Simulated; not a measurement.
# O_i (8-fold void) in MgO (Fm-3m), charge −1, part 2 of 2

One charge state (−1) of a self-interstitial in MgO (Fm-3m), run in a cell of 54 host atoms with 1 O put in.

Plane-wave PAW DFT, r2SCAN; relaxation and single points of a defect supercell at fixed charge in a uniform background.

So far: Set-up; Geometry, r2SCAN.

### Step 3. Single point on the relaxed structure

Level of this step: plane-wave PAW DFT, r2SCAN; single point of a charged defect supercell on the structure relaxed with r2SCAN; PAW set soft_1.

Defect states can disperse in a cell of this size, so the energy is taken again at a 2×2×2 shifted mesh, on the relaxed structure. This run also reports how far each state near the gap is spread, and the spin density at the nuclei.

The sampling is now a 2×2×2 shifted mesh.

qm1_M1.point/input.yaml reads:

```yaml
crystal:
  checkpoint: "../qm1_M1.relax.run"
  host: checkpoint
total_charge: -1
basis:
  ecutwfc: 500
  xc_grid: 2
hamiltonian:
  xc: r2scan
  pseudopotentials: { kind: paw, paw: { folder: soft_1 } }
kpoints:
  mp_grid: { grid: [2, 2, 2], shift: [0.5, 0.5, 0.5] }
magnetization:
  spin_polarized: true
  initial_magnetization: 1
  spin_locking: { lock_magnetization: hard }
scf:
  occupations: { method: fermi_dirac, width: 0.01 }
  max_iter: 80
output:
  forces: true
  eigenvalues: true
  charged_corrections:
    epsilon: 3.24
    static_epsilon: 10.37
    defect_position: [0.25, 0.25, 0.916667]
  eigenstates: { localisation: true }
  populations: true
  efg: {}
checkpoint:
  read: "../qm1_M1.relax.run"
  write: "../qm1_M1.point.run"
  compress: false
  write_wavefunctions: false
  write_every: 100000
```

Run with:

```
$ dft run input.yaml --threads 4 --pin off --max-ram 15073MiB --backend cpu --events-out ev --progress --plain --runs-dir out
```

Numbers of over 12 decimals in the logs are rounded to 6 here.

Output:

```text
[...]
crystal.checkpoint: the structure is that of <dir>, a `relax` run, at its step 10: its result, under r2scan at a charge of -1 e; 55 atoms read, 0 with a starting moment; crystal.structure_sha256 for this input is
[...]
Crystal: 55 atoms, lattice volume = 502.776 Å³
Basis set: ecut = 500 eV, 12675 PW (Γ), exchange–correlation on 144×144×144 points (8 copies of the dense FFT grid, shifted against one another)
Bands: 275, of which v1, the nominal top of the filled ones, is band 220 counted from 1 (219 counted from 0)
Symmetry: 1 space group operations
[...]
k-points: 4 of 8 (time reversal used)
[...]
Stability of the state it starts from, as read at its close in the collinear treatment: not read, because the mixer in use, unlike msr1, does not test its closes by its own steps (another_mixer); its run was given moments
Starting moments: Σ|m| = 1 μB on 55 of 55 sites; this step starts from the density that it was given
[...]
SCF iter   8: F=-68005.723725 eV  HF=-68005.723725 eV  |F-HF|=5.27e-9  |Δ(HF+E_count)|=   2.42e-8  Δρ=1.68e-6 (↑1.28e-6 ↓1.68e-6)  dr2=2.66e-8  dr2_τ=7.02e-10  dr2_m=1.06e-9  M=1.000 μB ∫|m|=1.158 μB  ethr=2.28e-11  ⟨swp⟩=4.0  Hψ=6079  notcnv=0
SCF 1 converged in 8 iterations: F = -68005.723725 eV  dr2 = 2.66e-8
[...]
this state was not tested for a lower state beside it, because the mixer in use, unlike msr1, does not test its closes by its own steps (another_mixer; see scf.mixing.algorithm and scf.lower_state_search)
SCF converged after 8 iterations
Magnetization: 1.0000 μB (220.0000 up, 219.0000 down)
Absolute magnetization: 1.1563 μB (∫|ρ↑−ρ↓|, with the PAW one-centre terms)
[...]
Per-site moments (μB) at R_I (Å): [(-0.000877584, 0.758934), (0.014144, 0.825031), (6.965501381390443e-5, 0.844037), [... 52 left out ...]
Free energy (F): -68005.723725 eV
[...]
Internal energy: -68005.723725 eV  (E = F + TS)
E sigma→0 (E₀):  -68005.723725 eV
Fermi energy:    11.900081 (↑ 12.379962, ↓ 11.094650) eV
[...]
--- Forces (eV/Å), atoms counted from 1 ---
  atom   1  Mg    -0.00030855     0.00048906     0.00551084
  atom   2  O     -0.00363877    -0.00285175     0.00102274
  [... 3 atoms left out ...]
  atom   6  O      0.04344190     0.04430549     0.04390101
  atom   7  Mg    -0.00685286     0.00106605     0.00099756
  [... 4 atoms left out ...]
  atom  12  O     -0.00364917     0.00099950    -0.00267318
  [... 6 atoms left out ...]
  atom  19  Mg     0.00016998    -0.00610485     0.00099658
  [... 4 atoms left out ...]
  atom  24  O      0.00025443    -0.00287299    -0.00272219
  atom  25  Mg     0.00304182     0.00395446     0.00438938
  [... 3 atoms left out ...]
  atom  29  Mg     0.00005798     0.00100442    -0.00576864
  [... 11 atoms left out ...]
  atom  41  Mg    -0.00494988    -0.00482116    -0.00480551
  [... 13 atoms left out ...]
  atom  55  O     -0.04477866    -0.04379683    -0.04323782
  max |Σ_I F_I| component: 2.67e-2 eV/Å
--- PAW observables at the nuclei: V_zz in 10²¹ V/m², potentials from the cell's mean, atoms counted from 1 ---
  [... 2 lines on atoms farther from the defect left out ...]
  atom   2  O  V_zz =    -4.151276   η = 0.1796   by run symmetry: allowed
            electrostatic potential = -625.041328 V   contact ρ = 2153.445192 e/Å³   contact ρ_s (e/Å³): all electrons +0.103345, valence +0.127194
  [... 6 lines on atoms farther from the defect left out ...]
  atom   6  O  V_zz =   +10.458772   η = 0.0001   by run symmetry: allowed
[...]
atom   7  Mg V_zz =    -3.656816   η = 0.0475   by run symmetry: allowed
[...]
atom  12  O  V_zz =    -4.148387   η = 0.1793   by run symmetry: allowed
[...]
atom  19  Mg V_zz =    -3.654527   η = 0.0477   by run symmetry: allowed
[...]
atom  24  O  V_zz =    -4.149866   η = 0.1791   by run symmetry: allowed
[...]
atom  25  Mg V_zz =    +0.401079   η = 0.0081   by run symmetry: allowed
[...]
atom  29  Mg V_zz =    -3.651942   η = 0.0480   by run symmetry: allowed
[...]
atom  41  Mg V_zz =    -0.378098   η = 0.3066   by run symmetry: allowed
[...]
atom  55  O  V_zz =   +10.526532   η = 0.0001   by run symmetry: allowed
[...]
--- Charged-cell corrections in eV (Makov–Payne, q = -1.000 e, ε = 3.240 of the electrons, 10.370 with the ions) ---
[...]
E_corr1          = +0.807157  (monopole, q²α_M/2εL)
  F Makov-Payne    = n/a  (the rows are of the electrons' constant alone; dft place-levels tells what screens the charge)
[...]
--- Band table (eV; the first three rows and the last of 8) ---
[...]
[... further k-points left out ...]
--- Löwdin populations: 55 sites ---
  site symbol       q [e]    m [muB]
     0     Mg      8.4267    -0.0030
     1      O      7.4293     0.0128
  [... 3 atoms left out ...]
     5      O      7.1629     0.4759
     6     Mg      8.4267    -0.0030
  [... 4 atoms left out ...]
    11      O      7.4293     0.0127
  [... 6 atoms left out ...]
    18     Mg      8.4267    -0.0030
  [... 4 atoms left out ...]
    23      O      7.4293     0.0128
    24     Mg      8.4379    -0.0002
  [... 3 atoms left out ...]
    28     Mg      8.4267    -0.0030
  [... 11 atoms left out ...]
    40     Mg      8.4381     0.0000
  [... 13 atoms left out ...]
    54      O      7.1625     0.4764
  spilling = 0.008596 (of n_electrons = 439.000000)
```

The job ended after 2.2 min (4 threads of Arm Neoverse V1, shared host; peak memory 3.9 GiB).

Under r2SCAN at a 2×2×2 shifted mesh the largest force component on this structure is 0.04 eV/Å.

From eigenstates.tsv, first k-point; energies on the run's zero. The participation number counts the atoms that a state is spread over, of 55; bands count from 0.

| spin | band | energy (eV) | occupation | participation | largest share on | share |
| --- | --- | --- | --- | --- | --- | --- |
| down | 213 | 7.598 | 1.00 | 22.4 | O2 | 0.07 |
| down | 214 | 8.053 | 1.00 | 10.6 | O6 | 0.17 |
| down | 215 | 8.053 | 1.00 | 10.6 | O6 | 0.17 |
| down | 216 | 8.358 | 1.00 | 8.0 | O6 | 0.21 |
| down | 217 | 9.152 | 1.00 | 5.4 | O55 | 0.28 |
| down | 218 | 9.152 | 1.00 | 5.4 | O55 | 0.28 |
| down | 219 | 13.017 | 0.00 | 3.2 | O6 | 0.39 |
| down | 220 | 14.009 | 0.00 | 53.5 | O26 | 0.02 |
| down | 221 | 15.923 | 0.00 | 52.7 | O26 | 0.03 |
| down | 222 | 16.528 | 0.00 | 45.4 | O32 | 0.04 |
| down | 223 | 16.528 | 0.00 | 45.4 | O28 | 0.04 |
| up | 214 | 7.791 | 1.00 | 11.7 | O2 | 0.11 |
| up | 215 | 7.905 | 1.00 | 13.4 | O6 | 0.13 |
| up | 216 | 7.905 | 1.00 | 13.4 | O6 | 0.13 |
| up | 217 | 8.887 | 1.00 | 6.0 | O55 | 0.25 |
| up | 218 | 8.888 | 1.00 | 6.0 | O55 | 0.25 |
| up | 219 | 10.726 | 1.00 | 3.0 | O6 | 0.40 |
| up | 220 | 13.977 | 0.00 | 52.8 | O26 | 0.02 |
| up | 221 | 15.883 | 0.00 | 52.9 | O26 | 0.02 |
| up | 222 | 16.522 | 0.00 | 45.4 | O32 | 0.04 |
| up | 223 | 16.522 | 0.00 | 45.4 | O28 | 0.04 |
| up | 224 | 16.545 | 0.00 | 50.1 | O52 | 0.04 |

Under r2SCAN at the first k-point of a 2×2×2 shifted mesh, the highest filled state is spin up, spread over 3 of 55 atoms, and the lowest empty one, 2.29 eV above it, is spin down, spread over 3 of 55 atoms.

Valence electrons by atom (Löwdin), nearest atoms first, with the excess over far atoms of the same element, which can also hold differences between inequivalent host sites (the log counts sites from 0):

| atom | distance from the centre (Å) | electrons | excess |
| --- | --- | --- | --- |
| O55 | 0.85 | 7.163 | -0.267 |
| Mg25 | 1.77 | 8.438 | 0.002 |
| Mg29 | 1.88 | 8.427 | -0.009 |
| Mg19 | 1.88 | 8.427 | -0.009 |
| Mg7 | 1.89 | 8.427 | -0.009 |
| O24 | 1.96 | 7.429 | 0.000 |
| O12 | 1.97 | 7.429 | 0.000 |
| O2 | 1.98 | 7.429 | 0.000 |

The largest moments in the atoms' spheres: O55 0.42, O6 0.42, O2 0.01, O24 0.01, O12 0.01, O4 0.01 μB.

Isotropic hyperfine couplings from the contact spin densities (Fermi contact term with core polarisation, no dipolar part), the largest:

| atom | isotope | distance from the centre (Å) | contact spin density (e/Å³) | A (MHz) |
| --- | --- | --- | --- | --- |
| O6 | 17O | 2.71 | 1.54 | -138.1 |
| O55 | 17O | 0.85 | 1.53 | -137.3 |
| O2 | 17O | 1.98 | 0.103 | -9.3 |
| O24 | 17O | 1.96 | 0.103 | -9.3 |
| O12 | 17O | 1.97 | 0.103 | -9.3 |
| O4 | 17O | 4.48 | 0.103 | -9.2 |
| O42 | 17O | 4.46 | 0.103 | -9.2 |
| O18 | 17O | 4.47 | 0.102 | -9.2 |
| Mg7 | 25Mg | 1.89 | -0.0814 | 3.3 |
| Mg19 | 25Mg | 1.88 | -0.0814 | 3.3 |

### Step 4. One more run at this charge

A result that moves with a numerical setting isn't converged in it, so settings are changed against the first run's last step.

qm1_M1.try0/input.yaml reads:

```yaml
crystal:
  lattice:
    - [0.0, 6.31124291, 6.31124291]
    - [6.31124291, 0.0, 6.31124291]
    - [6.31124291, 6.31124291, 0.0]
  atoms:
    - { symbol: Mg, position: [-0.00781268, -0.00600082, 0.01213743] }
    - { symbol: O, position: [0.16411593, 0.16589717, 0.18752622] }
[... 3 atom lines left out ...]
    - { symbol: O, position: [0.12453377, 0.12640156, 0.79347685] }
    - { symbol: Mg, position: [-0.00942784, 0.3436391, 0.01077719] }
[... 4 atom lines left out ...]
    - { symbol: O, position: [0.1641098, 0.52036972, 0.83304056] }
[... 6 atom lines left out ...]
    - { symbol: Mg, position: [0.34184795, -0.00763661, 0.01078879] }
[... 2 atom lines left out ...]
    - { symbol: O, position: [0.50156164, 0.16878596, 0.50135343] }
[... 1 atom line left out ...]
    - { symbol: O, position: [0.51856599, 0.1659011, 0.83305037] }
    - { symbol: Mg, position: [0.32951528, 0.3313334, -0.00150372] }
[... 3 atom lines left out ...]
    - { symbol: Mg, position: [0.34181413, 0.34361722, 0.65955669] }
[... 6 atom lines left out ...]
    - { symbol: O, position: [0.5015693, 0.83420447, 0.8359271] }
[... 4 atom lines left out ...]
    - { symbol: Mg, position: [0.6681171, 0.00403414, 0.67116515] }
[... 13 atom lines left out ...]
    - { symbol: O, position: [0.20975763, 0.21154517, 0.87876026] }
  host:
    repeats: [3, 3, 3]
    atoms:
      - { symbol: Mg, position: [0.0, 0.0, 0.0] }
      - { symbol: O, position: [0.5, 0.5, 0.5] }
total_charge: -1
basis:
  ecutwfc: 500
  xc_grid: 2
hamiltonian:
  xc: r2scan
  pseudopotentials: { kind: paw, paw: { folder: soft_1 } }
kpoints:
  mp_grid: { grid: [1, 1, 1], shift: [0.0, 0.0, 0.0] }
magnetization:
  spin_polarized: true
  initial_magnetization: 1
  spin_locking: { lock_magnetization: hard }
scf:
  occupations: { method: cold, width: 0.01 }
  algorithm: density_mixing
  max_iter: 80
output:
  forces: true
  eigenvalues: true
  charged_corrections:
    epsilon: 3.24
    static_epsilon: 10.37
    defect_position: [0.25, 0.25, 0.916667]
```

Output:

```text
[...]
Crystal: 55 atoms, lattice volume = 502.776 Å³
Basis set: ecut = 500 eV, 12675 PW (Γ), exchange–correlation on 144×144×144 points (8 copies of the dense FFT grid, shifted against one another)
Bands: 275, of which v1, the nominal top of the filled ones, is band 220 counted from 1 (219 counted from 0)
Symmetry: 1 space group operations
[...]
k-points: 1
[...]
Starting moments: Σ|m| = 1 μB on 55 of 55 sites
[...]
SCF iter   1: F=—  HF=-67991.696658 eV  |F-HF|=—  |Δ(HF+E_count)|=         —  Δρ=4.27e-2 (↑3.79e-2 ↓4.27e-2)  dr2=1.69e1  dr2_τ=6.15e-1  dr2_m=6.22e-1  M=1.000 μB ∫|m|=1.070 μB  β_m=1.20  ethr=3.10e-3  ⟨swp⟩=6.0  Hψ=2068  notcnv=0
[...]
SCF iter  13: F=-68003.847602 eV  HF=-68003.847602 eV  |F-HF|=3.77e-8  |Δ(HF+E_count)|=   1.41e-7  S|Δr|=    0.00e0  Δρ=2.15e-6 (↑2.15e-6 ↓2.12e-6)  dr2=4.26e-8  dr2_τ=1.30e-9  dr2_m=1.21e-10  M=1.000 μB ∫|m|=1.162 μB  ethr=2.28e-11  ⟨swp⟩=10.0  Hψ=2726  notcnv=0
SCF 1 converged in 13 iterations: F = -68003.847602 eV  dr2 = 4.26e-8
[...]
SCF converged after 13 iterations
Magnetization: 1.0000 μB (220.0000 up, 219.0000 down)
Absolute magnetization: 1.1602 μB (∫|ρ↑−ρ↓|, with the PAW one-centre terms)
[...]
Per-site moments (μB) at R_I (Å): [(-0.000925472, 0.758934), (0.016065, 0.825031), (0.000108137, 0.844037), [... 52 left out ...]
Free energy (F): -68003.847602 eV
[...]
Internal energy: -68003.847602 eV  (E = F + TS)
E sigma→0 (E₀):  -68003.847602 eV
Fermi energy:    11.985392 (↑ 12.216759, ↓ 10.976783) eV
Step filling:    the computed levels leave a gap of 2.7182 eV = 271.8 smearing widths at the electron count (spin ↑); [...]
[...]
--- Forces (eV/Å), atoms counted from 1 ---
  atom   1  Mg     0.00369017     0.00453902     0.00354503
  atom   2  O      0.02210562     0.02291334     0.01034465
  [... 3 atoms left out ...]
  atom   6  O     -0.02237369    -0.02161321    -0.02188743
  atom   7  Mg    -0.00471264    -0.00308106    -0.00311865
  [... 4 atoms left out ...]
  atom  12  O      0.02205518     0.01025707     0.02303479
  [... 6 atoms left out ...]
  atom  19  Mg    -0.00400731    -0.00402644    -0.00312933
  [... 4 atoms left out ...]
  atom  24  O      0.00955598     0.02284435     0.02297819
  atom  25  Mg    -0.00486918    -0.00395338    -0.00349434
  [... 3 atoms left out ...]
  atom  29  Mg    -0.00409040    -0.00312349    -0.00369711
  [... 11 atoms left out ...]
  atom  41  Mg     0.00280146     0.00244897     0.00247034
  [... 13 atoms left out ...]
  atom  55  O      0.02036119     0.02143545     0.02188151
  max |Σ_I F_I| component: 2.66e-2 eV/Å
[...]
E_corr1          = +0.807157  (monopole, q²α_M/2εL)
[...]
--- Band table (eV) ---
[...]
```

Elapsed: 25 s, on 4 threads; peak memory 1.5 GiB; 1.7 min of CPU time.

The change under test: kpoints.mp_grid.shift = [0.0, 0.0, 0.0] (was [0.25, 0.25, 0.25]), scf.occupations.method = "cold" (was "fixed"), scf.occupations.width = 0.01 and scf.algorithm = "density_mixing". Keys that steer the run, such as step limits, occupations and the start, can differ too, as the input shows.

The energy moves by 0.902 eV against the sound run on this structure.

From the caveats of place-levels on the r2SCAN run of this state at a 2×2×2 shifted mesh, each cut to its opening words:

- charge −1 (1 μB): its alignment with the host at atomic sites is doubtful: a part of the defect, O at [0.1245, 0.1264, 0.7935], stands 2.71 Å off the defect's place or the [...]
- charge −1 (1 μB): its alignment with the host at atomic sites is doubtful: the mean over the far sites moves by +0.2556 eV from their farther parts to their nearer, more than [...]
- charge −1 (1 μB): its displacements don't fall off away from the defect: farther atoms stand 0.038 Å off the host's places
- charge −1 (1 μB): flagged: stability check not made

### Step 5. Results

| Item | Value |
| --- | --- |
| charge | −1 |
| total moment | 1.00 μB, locked in the input |
| energy gained in the first finished relaxation of this state as set up | 8.72 eV, from the start as set up |
| largest displacement from the places given at the start | 0.89 Å |
| neighbours of O55 | Mg 1.84, Mg 1.84, Mg 1.84, O 1.86, O 2.42, O 2.42, O 2.42 Å |
| correction by place-levels, image charge and alignment (r2SCAN) | 0.13 eV |
| highest filled state at the first k-point | spin up, spread over 3 of 55 atoms |
| lowest empty state at the first k-point | 2.29 eV above it, spin down, spread over 3 of 55 atoms |
| largest moment in an atom's sphere | 0.42 μB on O55; 1 other comes within a tenth of that |
| largest contact hyperfine coupling | -138 MHz (17O, O6) |

In words: At charge −1 the cell relaxes by 8.72 eV from its start (a figure that depends in part on that start) in its first finished relaxation; after the last one (r2SCAN) atoms stand up to 0.89 Å from the places given at the start; at the first k-point the highest filled state is spread over 3 of 55 atoms and the lowest empty one lies 2.29 eV above it. place-levels (r2SCAN) holds charge −1 at 1 μB, and puts (0/−1) at 4.61 eV and (−1/−2) at 4.62 eV above the valence top, with a gap of 5.68 eV. The energy fell by 8.724 eV from the randomly displaced start; against the sites as typed, O6 ends farthest off, by 0.89 Å, once the mean shift is taken out. O55 ends 0.85 Å from where it was put, so the defect's name tells the start alone. Against a neutral run at the same places, place-levels reads the difference in charge as narrow (0.28 Å where it is widest against the cell, wide from 1.26 Å); the carrier so read can be that of either run. Keep in mind: the images are only 8.9 Å apart; r2SCAN makes the gap too small and tends to spread out bound carriers.

[Logs are printed without paths, hosts, clocks, repeated set-up lines and the standing remarks that a program may print on its own settings, such as how far it seeks lower states.]

[Hosts, paths, dates, database ids (printed as entryN), source tags and the programs' standing remarks are cut or masked in the printed files.]

[A defect's name tells the site on which it was built; relaxed atoms can leave that site.]

[For some hosts the program warned that the k-mesh of the response run may be too coarse for force constants and the static dielectric constant; such warnings are not shown here.]
